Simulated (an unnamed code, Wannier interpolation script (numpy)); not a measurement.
# MnAu: Hall response at cheaper and tighter settings

Cheaper and tighter settings are run for MnAu. Which results move, and what do they cost?

Program: the unnamed code. Level of theory: PBEsol, plane waves, spinors with spin–orbit coupling; Wannier interpolation. Results are calculated unless marked as measured.

### Step 1. Starting point

Symmetry: P4/mmm, No. 123, tetragonal system. Conventional cell: a = 3.189 Å, b = 3.189 Å, c = 3.310 Å, α = 90.00°, β = 90.00°, γ = 90.00°. Nearest to Mn lie 8 Au at 2.80 Å. Nearest to Au lie 8 Mn at 2.80 Å. Farther neighbours are not listed.

The cell is taken from the Materials Project. The cell comes from a database of computed structures and need not be a phase that has been made.

### Step 2. The state with spin–orbit coupling, the unnamed code

Anomalous and spin Hall currents need spin–orbit coupling here, so the states are spinors from the start. The run fixes the density and the energy scale for the windows of the Wannier step. With the coupling on, the direction of the moments lowers the symmetry and decides which components may be finite. A path through the zone is solved too, as a test for the model.

Starting order: parallel moments, majority spin along (0.00, 0.00, 1.00).

The input, input.yaml:

```yaml
crystal:
  lattice:
    - [3.188725, 0.0, 0.0]
    - [0.0, 3.188725, 0.0]
    - [0.0, 0.0, 3.309863]
  atoms:
    - { symbol: Mn, position: [0.5, 0.5, 0.5], spin: 3.5, spin_axis: [0.0, 0.0, 1.0] }
    - { symbol: Au, position: [0.0, 0.0, 0.0] }
kpoints:
  mp_grid: { grid: [5, 5, 5] }
  band_path:
    path:
      - [0.0, 0.0, 0.0]
      - [0.0, 0.5, 0.0]
      - [0.5, 0.5, 0.0]
      - [0.0, 0.0, 0.0]
      - [0.0, 0.0, 0.5]
      - [0.0, 0.5, 0.5]
    npoints: 15
scf:
  occupations: { method: fermi_dirac, width: 0.05 }
  n_extra_bands: 20
  max_iter: 120
hamiltonian:
  xc: pbesol
  pseudopotentials: { kind: nc_fr }
magnetization:
  noncollinear: true
  spin_orbit: true
basis:
  ecutwfc: 910.0
output:
  write_bands: true
  eigenvalues: true
checkpoint:
  write: ck
```

Started as:

```
> dft run input.yaml --threads 2 --pin off --max-ram 5120MiB --backend cpu --events-out ev --progress --plain --runs-dir out
```

Numbers of over 12 decimals in the logs are rounded to 6 here.

What it wrote:

```text
Warning: basis.ecutwfc = 910 eV is below the records' recommended 1306.14654 eV, and the density's cutoff is lower with it unless basis.ecutrho_ratio is high enough to keep the records' density cutoff: compare with a run at a higher cutoff
scf.n_extra_bands = 20 over 34 filled bands (N_el = 34.0): the run solves 54 bands
Engine: dft, aarch64-unknown-linux-gnu
Pseudopotentials: kind: nc_fr
[...]
k-point 0: bands = [... 30 lower, 15.2893, 15.3735, 15.5214, 17.6963, 17.8900, 18.7216, 18.7867, 18.8276, ... 16 higher]
  k-point 1: bands = [... 30 lower, 14.8461, 15.0569, 15.1803, 17.4353, 17.6463, 18.1450, 18.3201, 18.6578, ... 16 higher]
  k-point 2: bands = [... 30 lower, 14.4065, 14.6951, 14.7969, 15.4241, 15.9013, 16.9827, 17.6206, 17.7505, ... 16 higher]
  k-point 17: bands = [... 30 lower, 14.8643, 14.9253, 16.1520, 16.3519, 18.4735, 18.9081, 18.9457, 20.3616, ... 16 higher]
[key lines of the parts left out:]
SCF converged after 12 iterations
Magnetization: |M| = 3.9058 μB,  M = (-0.0000, +0.0000, +3.9058) μB
Free energy (F): -6977.013503 eV
Fermi energy:    16.813708 eV
```

Wall time 42 s (2 threads of Arm Neoverse V1, shared host); peak memory 0.62 GiB.

Read from the output:

```yaml
fermi_energy: 16.81 eV
magnetization: 3.906 μB
```

The run ends ferromagnetic, in the typed pattern.

The cutoff lies under the one recommended for these potentials, to save time; total energies need not be converged at it.

### Step 3. The Wannier set

The dense sums are done on a tight-binding model made from this coarse mesh. The frozen window covers the Fermi energy, where the model has to be best; the outer window reaches high to give the trial orbitals states to project on.

Trial orbitals: Mn 4s, Mn 4p, Mn 3d, Au 6s, Au 6p and Au 5d (36 spinor functions). The windows are counted from the Fermi energy of the run before: outer to 37.9 eV above it, frozen to 2.0 eV.

input.yaml, the sections that differ from step 2:

```yaml
kpoints:
  mp_grid: { grid: [5, 5, 5] }
checkpoint:
  read: ck
  post_process_only: true
output:
  wannier:
    kmesh: [4, 4, 4]
    projections:
      - { species: Mn, l: s, shell: 4 }
      - { species: Mn, l: p, shell: 4 }
      - { species: Mn, l: d, shell: 3 }
      - { species: Au, l: s, shell: 6 }
      - { species: Au, l: p, shell: 6 }
      - { species: Au, l: d, shell: 5 }
    seedname: w
    disentanglement:
      window: [7.62, 54.7]
      frozen_window: [7.62, 18.81]
      conv_tol: 1.0e-07
      mix: 0.5
    minimise: true
    conv_tol: 1.0e-05
    max_iter: 1500
    write_tb: true
    ahc: { kmesh: [16, 16, 16], sigma_tolerance_s_per_cm: 50.0 }
# crystal, scf, hamiltonian, magnetization, basis: as in step 2
```

What it wrote:

```text
[...]
Mn: the file doesn't list 4p, so it is added from the neutral free atom
Au: the file doesn't list 6p, so it is added from the neutral free atom
[...]
Crystal: 2 atoms, lattice volume = 33.655 Å³
Basis set: ecut = 910 eV, 2097 PW (Γ)
Bands: 54, of which v1, the nominal top of the filled ones, is band 34 counted from 1 (33 counted from 0)
Symmetry: 8 space group operations + 8 with time reversal
[...]
k-point 2: bands = [... 30 lower, 14.4065, 14.6951, 14.7969, 15.4241, 15.9013, 16.9827, 17.6206, 17.7505, ... 16 higher]
  k-point 17: bands = [... 30 lower, 14.8643, 14.9253, 16.1520, 16.3519, 18.4735, 18.9081, 18.9457, 20.3616, ... 16 higher]
Wannier search: line search 1 of at most 1500: gauge-dependent spread (as the search counts it) 16.2220457 Å², largest recent change 5.7e0 Å² and fall left 5.9e-2 Å² against conv_tol 1.0e-5 Å², 0 stops escaped
[key lines of the parts left out:]
Magnetization: |M| = 3.9058 μB,  M = (-0.0000, -0.0000, +3.9058) μB
Free energy (F): -6977.013503 eV
Fermi energy:    16.813708 eV
```

It took 2.7 min on 2 threads; peak memory 0.92 GiB; 5.4 min of CPU time.

Read from the output:

| Item | Value |
| --- | --- |
| gauge-invariant spread | 25.36 Å² |
| total spread | 31.20 Å² |
| line searches of the spread | 36 |
| subspace iterations | 81 |
| mean miss of frozen states between mesh points | 0.004761 eV |

The run warns that some states missed the solver's threshold; the test on the path below shows whether that reached the model.

### Step 4. Berry-phase sums

Now the model is summed over the zone. Several meshes show the convergence; the finer ones use the symmetry of the state to skip equivalent points.

A script picks the subspace from the projections, lowers the spread by a short descent, and takes spin and orbital operators from the orthonormalised projections. Pairs of states closer than 0.02 eV are damped in the spin and orbital sums (the key broadening serves the optics alone). Meshes are rounded to multiples of the Wannier mesh, and the results are averaged over the point group, which imposes its zeros and equalities. The tops of the windows are set anew from the energies on the Wannier mesh. The key l_leaves_out drops the listed p shells from the orbital operator. Vectors are given as (σ_yz, σ_zx, σ_xy). The axis is that of the majority spin, which the programs print as a positive magnetization (up less down electrons); the magnetic moment of electrons points against their spin, so papers that count along it give the other sign.

The input, berry.in:

```
seed = w
model = projections
fermi_energy = 16.81371
temperature = 300
threads = 2
electrons = 18
moments = -0.000 0.000 3.562  0.000 0.000 0.058
meshes = 16 16 16  36 36 36  56 56 56
reduce_mesh = true
outer_window = 7.62 54.63
frozen_window = 7.62 18.81
subspace_iterations = 15
spread_steps = 150
start = atomic
l_leaves_out = 2 5  # p shells of the metals
broadening = 0.05
plane = -0.5 -0.0 -0.5  1 0 0  0 0 1
plane_points = 61
node_window = 0.2
node_mesh = 14
tight_binding_limit = true
bands_file = bands.tsv
path = 0 0 0  0 0.5 0  0.5 0.5 0  0 0 0  0 0 0.5  0 0.5 0.5
check_window = 1.5
```

Started as:

```
> python berry.py berry.in
```

What it wrote:

```text
Wannier interpolation of Berry-phase quantities

 bands 89, functions 36, k-points 64 (4 4 4), neighbours 6
 states in the outer window: 64 to 72; frozen: 18 to 23
 subspace: Omega_I = 25.3357 A^2 after 15 iterations; least singular value of the projections 8.61e-02; spread descent 39 steps; share on the trial orbitals 0.9866
 total spread 41.3757 A^2
   n      centre (A)                     spread (A^2)
   1    1.5944    1.5944    1.6549     1.4720
   2    1.5944    1.5944    1.6549     1.4573
   3    1.5944    1.5944    1.6549     1.7401
   4    1.5944    1.5944    1.6549     1.8547
   5    1.5944    1.5944    1.6549     1.7229
   6    1.5944    1.5944    1.6549     1.8123
[...]
sums are averaged over 16 operations of the point group (8 with time reversal)
 Fermi level of the model for 18 electrons at 300 K: 16.9291 eV (+115 meV from the typed one)

 bands on the path within 1.5 eV of the Fermi level: miss against the run's own, r.m.s. 18.5 meV, largest 209 meV (715 levels)
 model ready after 10 s

 anomalous Hall conductivity at the Fermi level (S/cm)
   mesh            T = 0: yz          zx          xy    |  T: yz          zx          xy       seconds   points summed
   16   16   16          0.0         0.0      -261.0  |         0.0         0.0      -264.6       5.8      4096
   36   36   36          0.0         0.0       100.2  |         0.0         0.0      -116.8       6.8      4800
   56   56   56          0.0         0.0      -460.7  |         0.0         0.0      -260.9      25.7     18432
 mesh 16 16 16: spin Hall z:xy x:yz y:zx     119.6     105.5     -88.1; orbital     898.4    1041.0     899.6; Nernst   0.000   0.000  -0.159
 mesh 36 36 36: spin Hall z:xy x:yz y:zx      84.6     146.8     -41.4; orbital     980.9    1067.3     941.8; Nernst   0.000   0.000   0.068
 mesh 56 56 56: spin Hall z:xy x:yz y:zx      85.1     197.9     -85.7; orbital     966.5    1081.4     933.7; Nernst   0.000   0.000   0.198
 without the off-diagonal position elements, mesh 36 36 36, at T:         0.0         0.0      -102.7
 largest part removed by the averaging on the shifted mesh 16 16 16 (noise of model and mesh): ahc 64, shc 84, ohc 53

 at the Fermi level, T = 300 K: states below 18.001, density of states 1.098 /eV a cell
 anomalous Nernst conductivity yz zx xy (A/(m K)):     0.000     0.000     0.198
 plasma energies xx yy zz (eV):    6.537    6.537    6.701
 spin moment of the model (muB):    0.000    0.000    4.115
 orbital moment about the atoms (muB):   0.0000   0.0000   0.0219
 spin Hall conductivity ((hbar/e) S/cm); rows current, columns field
   x         0.0        0.0        0.0
             0.0        0.0      197.9
             0.0       85.7        0.0
   y         0.0        0.0     -197.9
             0.0        0.0        0.0
           -85.7        0.0        0.0
   z         0.0       85.1        0.0
           -85.1        0.0        0.0
             0.0        0.0        0.0
 orbital (atom-centred) Hall conductivity ((hbar/e) S/cm); rows current, columns field
   x         0.0        0.0        0.0
             0.0        0.0     1081.4
             0.0     -933.7        0.0
   y         0.0        0.0    -1081.4
             0.0        0.0        0.0
           933.7        0.0        0.0
   z         0.0      966.5        0.0
          -966.5        0.0        0.0
             0.0        0.0        0.0
[...]
curvature map on 61 x 61 points: largest |Omega| x y z (A^2)       26.1        0.0       22.9

 touching points of neighbouring bands within 0.2 eV: 14 found (6 s; the search isn't exhaustive)
    k (fractional)              lower band  E-EF (eV)  Chern number
   0.3808   0.3808  -0.2410       18      -0.082 line or unresolved
   0.3808  -0.3808   0.2410       18      -0.082 line or unresolved
  -0.3808   0.3808   0.2410       18      -0.082 line or unresolved
   0.3274   0.3274  -0.3634       18      -0.008 line or unresolved
  -0.3274   0.3274   0.3634       18      -0.008 line or unresolved
   0.3274  -0.3274   0.3634       18      -0.008 line or unresolved
   0.3274   0.3274   0.3634       18      -0.008 line or unresolved
  -0.3347  -0.3347   0.3270       17      -0.159 line or unresolved
  -0.3808  -0.3808   0.2410       18      -0.082 line or unresolved
   0.3590   0.1668   0.5000       18       0.047 line or unresolved
   0.1668   0.3590  -0.5000       18       0.047 line or unresolved
  -0.3274   0.3274  -0.3634       18      -0.008 line or unresolved
   0.3274  -0.3274  -0.3634       18      -0.008 line or unresolved
  -0.3274  -0.3274   0.3634       18      -0.008 line or unresolved

 done after 63 s
```

Run time: 64 s. Hardware: 2 threads; peak memory 0.33 GiB.

Counting electrons on the dense mesh moves the Fermi energy by +115 meV from the typed one; the mesh and smearing of the self-consistent run and the miss of the model all enter. All sums of the script use the moved value.

The model follows the run's bands within 1.5 eV of the Fermi energy to 19 meV r.m.s. and 209 meV at worst, inside the 50 and 400 meV that were set as limits.

On the meshes from coarse to fine the Hall conductivity along the spin axis at 300 K reads -265, -117 and -261 S/cm. The last step changes it by about 55 %, so the sum is not converged.

On the meshes from coarse to fine the spin Hall component z:xy at 300 K reads 120, 85 and 85 (hbar/e) S/cm. The last step changes it by under 1 %.

T = 300 K, mesh [56, 56, 56]. The anomalous Hall conductivity, xy by shift of the Fermi energy, zero at the neutral filling:

```tsv
shift of the Fermi energy (eV)	anomalous Hall conductivity, xy (S/cm)
-1.50	85.2
-1.40	162
-1.35	264
-1.25	710
-1.20	752
-1.10	319
-1.00	52.2
-0.95	-103
-0.85	-187
-0.75	-207
-0.70	-221
-0.60	-256
-0.55	-278
-0.45	-277
-0.35	-298
-0.30	-306
-0.20	-346
-0.10	-318
-0.05	-247
0.00	-261
0.05	-256
0.10	-172
0.20	-228
0.30	-333
0.35	-347
0.45	-409
0.55	-323
0.60	-196
0.70	-204
0.75	-190
0.85	-23.4
0.95	245
1.00	139
1.10	131
1.20	92.3
1.25	140
1.35	341
1.40	380
1.50	352
```

T = 300 K, mesh [56, 56, 56]. Table of spin Hall conductivity, z:xy by shift of the Fermi energy, zero at the neutral filling:

shift of the Fermi energy (eV), spin Hall conductivity, z:xy ((hbar/e) S/cm) and a bar from the least value:
```
    -1.50        651 ############################
    -1.40        702 ##############################
    -1.30        577 #########################
    -1.20        408 ##################
    -1.10        310 ##############
    -1.00        336 ###############
    -0.90        376 #################
    -0.80        370 ################
    -0.65        321 ##############
    -0.55        293 #############
    -0.45        255 ############
    -0.35        230 ###########
    -0.25        190 #########
    -0.15        138 #######
    -0.05         84 #####
     0.00         85 #####
     0.05         94 #####
     0.15        126 #######
     0.25        230 ###########
     0.35        267 ############
     0.45        222 ##########
     0.55        140 #######
     0.65         68 ####
     0.80        -13 #
     0.90         58 ####
     1.00         75 ####
     1.10         48 ###
     1.20         19 ##
     1.30        -12 #
     1.40        -34 
     1.50        -26
```

### Step 5. SCF on spinors, the unnamed code

The chain is run anew with the cutoff, the self-consistent mesh and the top of the frozen window raised together, so their effects aren't told apart.

Starting order: parallel moments, majority spin along (0.00, 0.00, 1.00).

input.yaml, the sections that differ from step 3:

```yaml
kpoints:
  mp_grid: { grid: [7, 7, 6] }
  band_path:
    path:
      - [0.0, 0.0, 0.0]
      - [0.0, 0.5, 0.0]
      - [0.5, 0.5, 0.0]
      - [0.0, 0.0, 0.0]
      - [0.0, 0.0, 0.5]
      - [0.0, 0.5, 0.5]
    npoints: 15
basis:
  ecutwfc: 1040.0
output:
  write_bands: true
  eigenvalues: true
checkpoint:
  write: ck
# crystal, scf, hamiltonian, magnetization: as in step 3
```

Started as:

```
> dft run input.yaml --threads 2 --pin off --max-ram 5120MiB --backend cpu --events-out ev --progress --plain --runs-dir out
```

What it wrote:

```text
[...]
Crystal: 2 atoms, lattice volume = 33.655 Å³
Basis set: ecut = 1040 eV, 2557 PW (Γ)
Bands: 54, of which v1, the nominal top of the filled ones, is band 34 counted from 1 (33 counted from 0)
Symmetry: 8 space group operations + 8 with time reversal
[...]
k-points: 40 of 294 (time reversal used)
[...]
k-point 0: bands = [... 30 lower, 15.2210, 15.2932, 15.4586, 17.7423, 17.9006, 18.7528, 18.8114, 18.8584, ... 16 higher]
  k-point 1: bands = [... 30 lower, 14.8924, 15.1154, 15.1593, 17.5545, 17.7841, 18.3230, 18.4792, 18.7254, ... 16 higher]
  k-point 2: bands = [... 30 lower, 14.5100, 14.6743, 14.8399, 16.3514, 16.7471, 17.1599, 17.8127, 17.9254, ... 16 higher]
  k-point 39: bands = [... 30 lower, 14.8792, 15.3542, 15.7118, 16.1166, 19.0584, 19.0899, 19.4029, 20.2268, ... 16 higher]
[key lines of the parts left out:]
SCF converged after 12 iterations
Magnetization: |M| = 4.1768 μB,  M = (-0.0000, +0.0000, +4.1768) μB
Free energy (F): -6977.626344 eV
Fermi energy:    16.904410 eV
```

Run time: 74 s. Hardware: 2 threads; peak memory 0.72 GiB; 2.5 min of CPU time.

This step gave:

* Fermi energy: 16.90 eV
* magnetization: 4.177 μB

The run ends ferromagnetic, in the typed pattern.

Against the run before, the free energy moves by -306 meV an atom.

### Step 6. The Wannier set

The Wannier step is made anew for this run.

Trial orbitals: Mn 4s, Mn 4p, Mn 3d, Au 6s, Au 6p and Au 5d (36 spinor functions). The windows are counted from the Fermi energy of the run before: outer to 37.9 eV above it, frozen to 3.0 eV.

input.yaml, the sections that differ from step 5:

```yaml
kpoints:
  mp_grid: { grid: [7, 7, 6] }
checkpoint:
  read: ck
  post_process_only: true
output:
  wannier:
    kmesh: [4, 4, 4]
    projections:
      - { species: Mn, l: s, shell: 4 }
      - { species: Mn, l: p, shell: 4 }
      - { species: Mn, l: d, shell: 3 }
      - { species: Au, l: s, shell: 6 }
      - { species: Au, l: p, shell: 6 }
      - { species: Au, l: d, shell: 5 }
    seedname: w
    disentanglement:
      window: [7.58, 54.79]
      frozen_window: [7.58, 19.9]
      conv_tol: 1.0e-07
      mix: 1.0
    minimise: true
    conv_tol: 1.0e-05
    max_iter: 1500
    write_tb: true
    ahc: { kmesh: [16, 16, 16], sigma_tolerance_s_per_cm: 50.0 }
# crystal, scf, hamiltonian, magnetization, basis: as in step 5
```

What it wrote:

```text
[...]
Mn: the file doesn't list 4p, so it is added from the neutral free atom
Au: the file doesn't list 6p, so it is added from the neutral free atom
[...]
Crystal: 2 atoms, lattice volume = 33.655 Å³
Basis set: ecut = 1040 eV, 2557 PW (Γ)
Bands: 54, of which v1, the nominal top of the filled ones, is band 34 counted from 1 (33 counted from 0)
Symmetry: 8 space group operations + 8 with time reversal
[...]
k-point 39: bands = [... 30 lower, 14.8792, 15.3542, 15.7118, 16.1166, 19.0584, 19.0899, 19.4029, 20.2268, ... 16 higher]
[...]
WARN: <dir> 100 periodic images of 64 elements of H(R) lie 4.88e-4 to 1.95e-3 Å beyond their element's nearest image, near the 9.77e-4 Å window within which an element is shared among its images; whether they share it moves the interpolated H(k) by 3.0e-3 eV (Frobenius norm, root mean square over the Brillouin zone); at the model's own mesh points H(k) does not change
[key lines of the parts left out:]
Magnetization: |M| = 4.1768 μB,  M = (+0.0000, -0.0000, +4.1768) μB
Free energy (F): -6977.626344 eV
Fermi energy:    16.904410 eV
```

Wall time 3.4 min (2 threads); peak memory 1.1 GiB; 6.7 min of CPU time.

This step gave:

| Quantity | Value |
| --- | --- |
| gauge-invariant spread | 25.48 Å² |
| total spread | 31.40 Å² |
| line searches of the spread | 39 |
| subspace iterations | 44 |
| mean miss of frozen states between mesh points | 0.007552 eV |

The run warns that some states missed the solver's threshold; the test on the path below shows whether that reached the model.

[end of part 1 of 2]

[Logs and program files are shortened in this print: banners, set-up blocks, solver, clock and traceback lines can be left out without a mark of their own.]

[Logs are printed without paths, hosts, clocks, repeated set-up lines and the standing remarks that a program may print on its own settings, such as how far it seeks lower states.]

[Hosts, paths, dates, database ids (printed as entryN), source tags and the programs' standing remarks are cut or masked in the printed files.]

[Where a cell is said to come from a database of computed structures, the database is the Materials Project.]

[Lattice constants of own cells that a recipe calls measured were typed without a cited source.]
